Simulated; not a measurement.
# Si (model structure): what the settings do to the optical spectrum

Aim: to see which settings the spectrum of Si (model structure) depends on, and what each costs. The structure is a model built here, which may or may not match a known phase.

Method: DFT, PBE, plane-wave PAW, default files, scalar-relativistic, independent-particle optical response without local fields.

**1. Starting point**

The cell holds 2 atoms: 2 Si. Its edges and angles: a = 3.474 Å, b = 3.474 Å, c = 23.951 Å, α = 90.0°, β = 90.0°, γ = 60.0°. All C replaced by Si in a single layer of C. Vacuum lies along c. The height across the vacuum is the one that the program set for its solve, not the one typed.

**2. Relaxation**

The structure was built or cut out here, so it is relaxed before any spectrum is computed.

This step: DFT, PBE, plane-wave PAW, default files, scalar-relativistic, relaxation.

The input, input.yaml:

```yaml
crystal:
  lattice:
    - [3.47402859, 0.0, 0.0]
    - [1.73701429, 3.00859701, 0.0]
    - [0.0, 0.0, 16.05355218]
  atoms:
    - { symbol: Si, position: [0.0, 0.0, 0.49764077] }
    - { symbol: Si, position: [0.33333333, 0.33333333, 0.50235923] }
  periodic: [true, true, false]
kpoints:
  mp_grid: { grid: [9, 9, 1] }
scf:
  occupations: { method: fermi_dirac, width: 0.05 }
hamiltonian:
  xc: pbe
  pseudopotentials: { kind: paw }
output:
  forces: true
  stress: true
relax:
  f_tol: 0.02
  max_steps: 50
  cell: {}
```

Command:

```console
$ dft run input.yaml --threads 4 --pin off --max-ram 8192MiB --backend cpu --events-out ev --progress --plain --runs-dir out
```

Numbers of over 12 decimals in the logs are rounded to 6 here.

What it wrote:

```text
[...]
F+E_penalty+E_count = -1270.33722337 eV   max|allowed force component| = 3.163e-6 eV/Å   (the final SCF, on the basis selected at the relaxed cell)
  cell:  # Å, volume = 310.3894 Å³
    - [3.868315, 3.214384333510676e-9, 0]
    - [1.934157, 3.350059, 0]
    - [0, 0, 23.951496]
  atoms:
    - { symbol: Si, position: [5.898059818321144e-17, 3.9625125336463023e-17, 0.325674] }
    - { symbol: Si, position: [0.333333, 0.333333, 0.344579] }
[key lines of the parts left out:]
SCF converged after 5 iterations
Free energy (F): -1270.337223 eV
Fermi energy:    -4.597742 eV
P = ½ c Tr σ = 0.0020 N/m
```

The job ended after 4.1 s (4 threads of Intel Xeon Platinum 8488C (Sapphire Rapids), shared host; peak memory 0.55 GiB).

With the open boundary the program solves in a cell lengthened to 24.0 Å along the normal; volumes below are of that cell.

Relaxation path:

| step | energy less that of the first step (eV) | largest force component (eV/Å) | volume (Å³) |
| --- | --- | --- | --- |
| 1 | 0.0000 | 0.4622 | 250.34 |
| 2 | -1.1584 | 0.3491 | 275.34 |
| 3 | -1.6367 | 0.2543 | 299.92 |
| 4 | -1.7036 | 0.1592 | 309.67 |
| 5 | -1.7074 | 0.0679 | 308.70 |
| 6 | -1.7091 | 0.0018 | 310.04 |
| 7* | -1.7151 | 0.0019 | 310.04 |
| 8 | -1.7151 | 0.0000 | 310.39 |
| 9* | -1.7151 | 0.0000 | 310.39 |

Relaxation steps marked * repeat the geometry before them on a plane-wave basis chosen anew for their cell, so energy and pressure can jump there.

The run keeps the 12 symmetry operations that it works with, so distortions that break them were not tested.

| cell as run | before | after | change |
| --- | --- | --- | --- |
| a (Å) | 3.474 | 3.868 | +11.3 % |
| b (Å) | 3.474 | 3.868 | +11.3 % |

The atoms that moved most (Å, along periodic axes as changes of fractional coordinates times the final cell, across vacuum about the mean position):

| atom | dx | dy | dz | length |
| --- | --- | --- | --- | --- |
| Si1 | 0.000 | 0.000 | -0.189 | 0.189 |
| Si2 | 0.000 | 0.000 | 0.189 | 0.189 |

The relaxed structure:

```xyz
2
Lattice="3.8683 0.0000 0.0000 1.9342 3.3501 0.0000 0.0000 0.0000 23.9515" Properties=species:S:1:pos:R:3
Si    0.0000    0.0000    7.8004
Si    1.9342    1.1167    8.2532
```

**3. Spectrum**

With the density converged, the vertical transitions are summed over the zone.

This step: DFT, PBE, plane-wave PAW, default files, scalar-relativistic, independent-particle optical response without local fields.

The input, input.yaml:

```yaml
crystal:
  lattice:
    - [3.8683149093, 3.2e-09, 0.0]
    - [1.9341574519, 3.3500589829, 0.0]
    - [0.0, 0.0, 15.45]
  atoms:
    - { symbol: Si, position: [0.0, 0.0, 0.4853466039] }
    - { symbol: Si, position: [0.3333333333, 0.3333333333, 0.5146533961] }
kpoints:
  mp_grid: { grid: [11, 11, 1] }
scf:
  occupations: { method: fermi_dirac, width: 0.05 }
hamiltonian:
  xc: pbe
  pseudopotentials: { kind: paw }
output:
  optics:
    e_range: [0, 20]
    de: 0.05
    sigma: 0.15
    drude_damping: 0.05
    nscf_kmesh: { grid: [18, 18, 1] }
    bands: { spectra_wanted_up_to: 20 }
```

What it wrote:

```text
[...]
Crystal: 2 atoms, lattice volume = 200.218 Å³
Basis set: ecut = 420 eV, 3939 PW (Γ)
Bands: 8, of which v1, the nominal top of the filled ones, is band 4 counted from 1 (3 counted from 0)
[...]
k-points: 16 of 121
[...]
SCF 1 converged in 8 iterations: F = -1270.341546 eV  dr2 = 1.32e-12
[...]
SCF converged after 8 iterations
Free energy (F): -1270.341546 eV
[...]
Fermi energy:    -2.385317 eV
[...]
(head of the table of spectra)
# intraband_term = drude
# n_periodic_directions = 2
# eps1_interband_at_0(xx yy zz xy xz yz) = 22.936269 22.936269 1.976462 0.000000 0.000000 -0.000000
# eps1_interband_at_0_completed(xx yy zz) = 22.937740 22.937740 1.978139
# k_sum = mesh_cells
# eps2_relative_error = 0.0004
# drude_weight_relative_error = 0.0013
# eps1_interband_at_0_relative_error = 0.0037
# f_sum_interband_n_eff(xx yy zz) = 7.145205 7.145205 7.022679
# f_sum_interband_n_eff_momentum_only(xx yy zz) = 8.649926 8.649926 8.794303
# fermi_ev = -2.376763
# fermi_mp_grid = 18 18 1
# fermi_mp_shift = 0 0 0
# occupation_method = fermi_dirac
# smearing_width_ev = 5e-2
# drude_damping_ev = 5e-2
# drude_plasma_energy_squared_ev2(xx yy zz xy xz yz) = 0.259526 0.259526 0.000000 -0.000000 0.000000 0.000000
# drude_plasma_energy_ev(xx yy zz) = 0.509437 0.509437 0.000000
# f_sum_intraband_n_eff(xx yy zz) = 0.037685 0.037685 0.000000
# f_sum_n_eff(xx yy zz) = 7.182890 7.182890 7.022679 of n_electrons = 8.000000
```

Wall time 17 s (4 threads); peak memory 1.1 GiB; 65 s of CPU time.

Read-outs, printed or worked out from the files:

```
strongest absorbance peak                           : 3.850 eV
peak absorbance                                     : 25.93 %
bands summed                                        : 70
spectra valid up to                                 : 26.69 eV
program's estimate of the k-sum error in Im epsilon : 0.04 %
electrons in the f-sum                              : 7.183
```

The absorbance of the free sheet, E ∥ x or y has structure finer than the step of the table below, so its rows give means over 1 eV, whole bins alone (the curve runs from 0.3 to 20 eV). Peaks (eV: height): 1.6: 8.87, 3.9: 25.9.

Absorbance of the free sheet, E ∥ x or y against photon energy; means over each step:

| photon energy (eV) | absorbance of the free sheet, E ∥ x or y (%) |
| --- | --- |
| 1 | 3.87 |
| 2 | 4.59 |
| 3 | 2.23 |
| 4 | 17.5 |
| 5 | 8.45 |
| 6 | 4.62 |
| 7 | 2.71 |
| 8 | 1.73 |
| 9 | 1.16 |
| 10 | 1.03 |
| 11 | 0.744 |
| 12 | 0.736 |
| 13 | 0.588 |
| 14 | 0.433 |
| 15 | 0.397 |
| 16 | 0.318 |
| 17 | 0.251 |
| 18 | 0.197 |
| 19 | 0.174 |

**4. Coarser mesh, 9×9×1**

The spectrum is a sum over the zone, so the mesh is the first thing to converge.

Changes to input.yaml since step 3:

```diff
@@ -21,3 +21,3 @@
     drude_damping: 0.05
-    nscf_kmesh: { grid: [18, 18, 1] }
+    nscf_kmesh: { grid: [9, 9, 1] }
     bands: { spectra_wanted_up_to: 20 }
```

What it wrote:

```text
[...]
Crystal: 2 atoms, lattice volume = 200.218 Å³
Basis set: ecut = 420 eV, 3939 PW (Γ)
Bands: 8, of which v1, the nominal top of the filled ones, is band 4 counted from 1 (3 counted from 0)
[...]
k-points: 16 of 121
[...]
SCF 1 converged in 8 iterations: F = -1270.341546 eV  dr2 = 1.32e-12
[...]
SCF converged after 8 iterations
Free energy (F): -1270.341546 eV
[...]
Fermi energy:    -2.385317 eV
[...]
(head of the table of spectra)
# intraband_term = drude
# n_periodic_directions = 2
[...]
# eps1_interband_at_0_completed(xx yy zz) = 22.938933 22.938933 1.978126
# k_sum = mesh_cells
# eps2_relative_error = 0.0012
# drude_weight_relative_error = 0.0095
# eps1_interband_at_0_relative_error = 0.0037
# f_sum_interband_n_eff(xx yy zz) = 7.144850 7.144850 7.022545
# f_sum_interband_n_eff_momentum_only(xx yy zz) = 8.662345 8.662345 8.794273
# fermi_ev = -2.376801
# fermi_mp_grid = 9 9 1
# fermi_mp_shift = 0 0 0
# occupation_method = fermi_dirac
# smearing_width_ev = 5e-2
# drude_damping_ev = 5e-2
[...]
# drude_plasma_energy_ev(xx yy zz) = 0.509406 0.509406 0.000000
# f_sum_intraband_n_eff(xx yy zz) = 0.037681 0.037681 0.000000
# f_sum_n_eff(xx yy zz) = 7.182531 7.182531 7.022545 of n_electrons = 8.000000
```

It took 7 s on 4 threads; peak memory 0.75 GiB.

This step gave:

| Quantity | Value |
| --- | --- |
| program's estimate of the k-sum error in Im epsilon | 0.12 % |

The absorbance of the free sheet has structure finer than the step of the table below, so its rows give means over 0.5 eV, whole bins alone (the curve runs from 0.3 to 20 eV). Peaks (eV: height): base run 1.65: 8.87, 3.85: 25.9; coarser mesh, 9×9×1 1.65: 8.87, 3.85: 25.9.

The runs together. Table of absorbance of the free sheet by photon energy; means over each step:

| photon energy (eV) | base run (%) | coarser mesh, 9×9×1 (%) |
| --- | --- | --- |
| 1.0 | 3.52 | 3.52 |
| 1.5 | 7.04 | 7.04 |
| 2.0 | 4.09 | 4.09 |
| 2.5 | 1.57 | 1.57 |
| 3.0 | 1.56 | 1.56 |
| 3.5 | 9.39 | 9.39 |
| 4.0 | 20.9 | 20.9 |
| 4.5 | 12.6 | 12.6 |
| 5.0 | 8.23 | 8.23 |
| 5.5 | 5.79 | 5.79 |
| 6.0 | 4.44 | 4.44 |
| 6.5 | 3.84 | 3.84 |
| 7.0 | 2.59 | 2.59 |
| 7.5 | 2.10 | 2.10 |
| 8.0 | 1.70 | 1.70 |
| 8.5 | 1.41 | 1.42 |
| 9.0 | 1.12 | 1.12 |
| 9.5 | 1.09 | 1.09 |
| 10.0 | 1.04 | 1.04 |
| 10.5 | 0.847 | 0.847 |
| 11.0 | 0.708 | 0.708 |
| 11.5 | 0.813 | 0.814 |
| 12.0 | 0.738 | 0.738 |
| 12.5 | 0.624 | 0.624 |
| 13.0 | 0.580 | 0.580 |
| 13.5 | 0.511 | 0.510 |
| 14.0 | 0.444 | 0.444 |
| 14.5 | 0.380 | 0.381 |
| 15.0 | 0.396 | 0.396 |
| 15.5 | 0.406 | 0.406 |
| 16.0 | 0.308 | 0.308 |
| 16.5 | 0.276 | 0.276 |
| 17.0 | 0.234 | 0.234 |
| 17.5 | 0.230 | 0.230 |
| 18.0 | 0.193 | 0.193 |
| 18.5 | 0.191 | 0.191 |
| 19.0 | 0.174 | 0.174 |
| 19.5 | 0.164 | 0.164 |

The strongest peak stays at 3.85 eV, in 41 % of the base run's time.

**5. Summary of results**

```yaml
strongest_absorbance_peak: 3.85 eV
peak_absorbance: 25.9 %
```

What this shows: In the base run the highest peak of the absorbance, the carriers’ rise at the lowest energies apart, is 25.9 % of normally incident light, at 3.85 eV (E ∥ x, up to 20 eV). The carriers' damping of 0.05 eV is typed, not computed; it shapes the response at the lowest energies. In the base run the cell is 15.4 Å high, and the in-plane polarisability is (ε − 1) times that height over 4π; a run in another cell uses its own height. The bands touch at points that the ground state's mesh misses, so this is a semimetal, and its carriers come from the smearing. The Fermi-Dirac width of 0.05 eV acts as an electron temperature of 580 K in the carriers' term.

[Logs are printed without paths, hosts, clocks, repeated set-up lines and the standing remarks that a program may print on its own settings, such as how far it seeks lower states.]

[Hosts, paths, dates, database ids (printed as entryN), source tags and the programs' standing remarks are cut or masked in the printed files.]
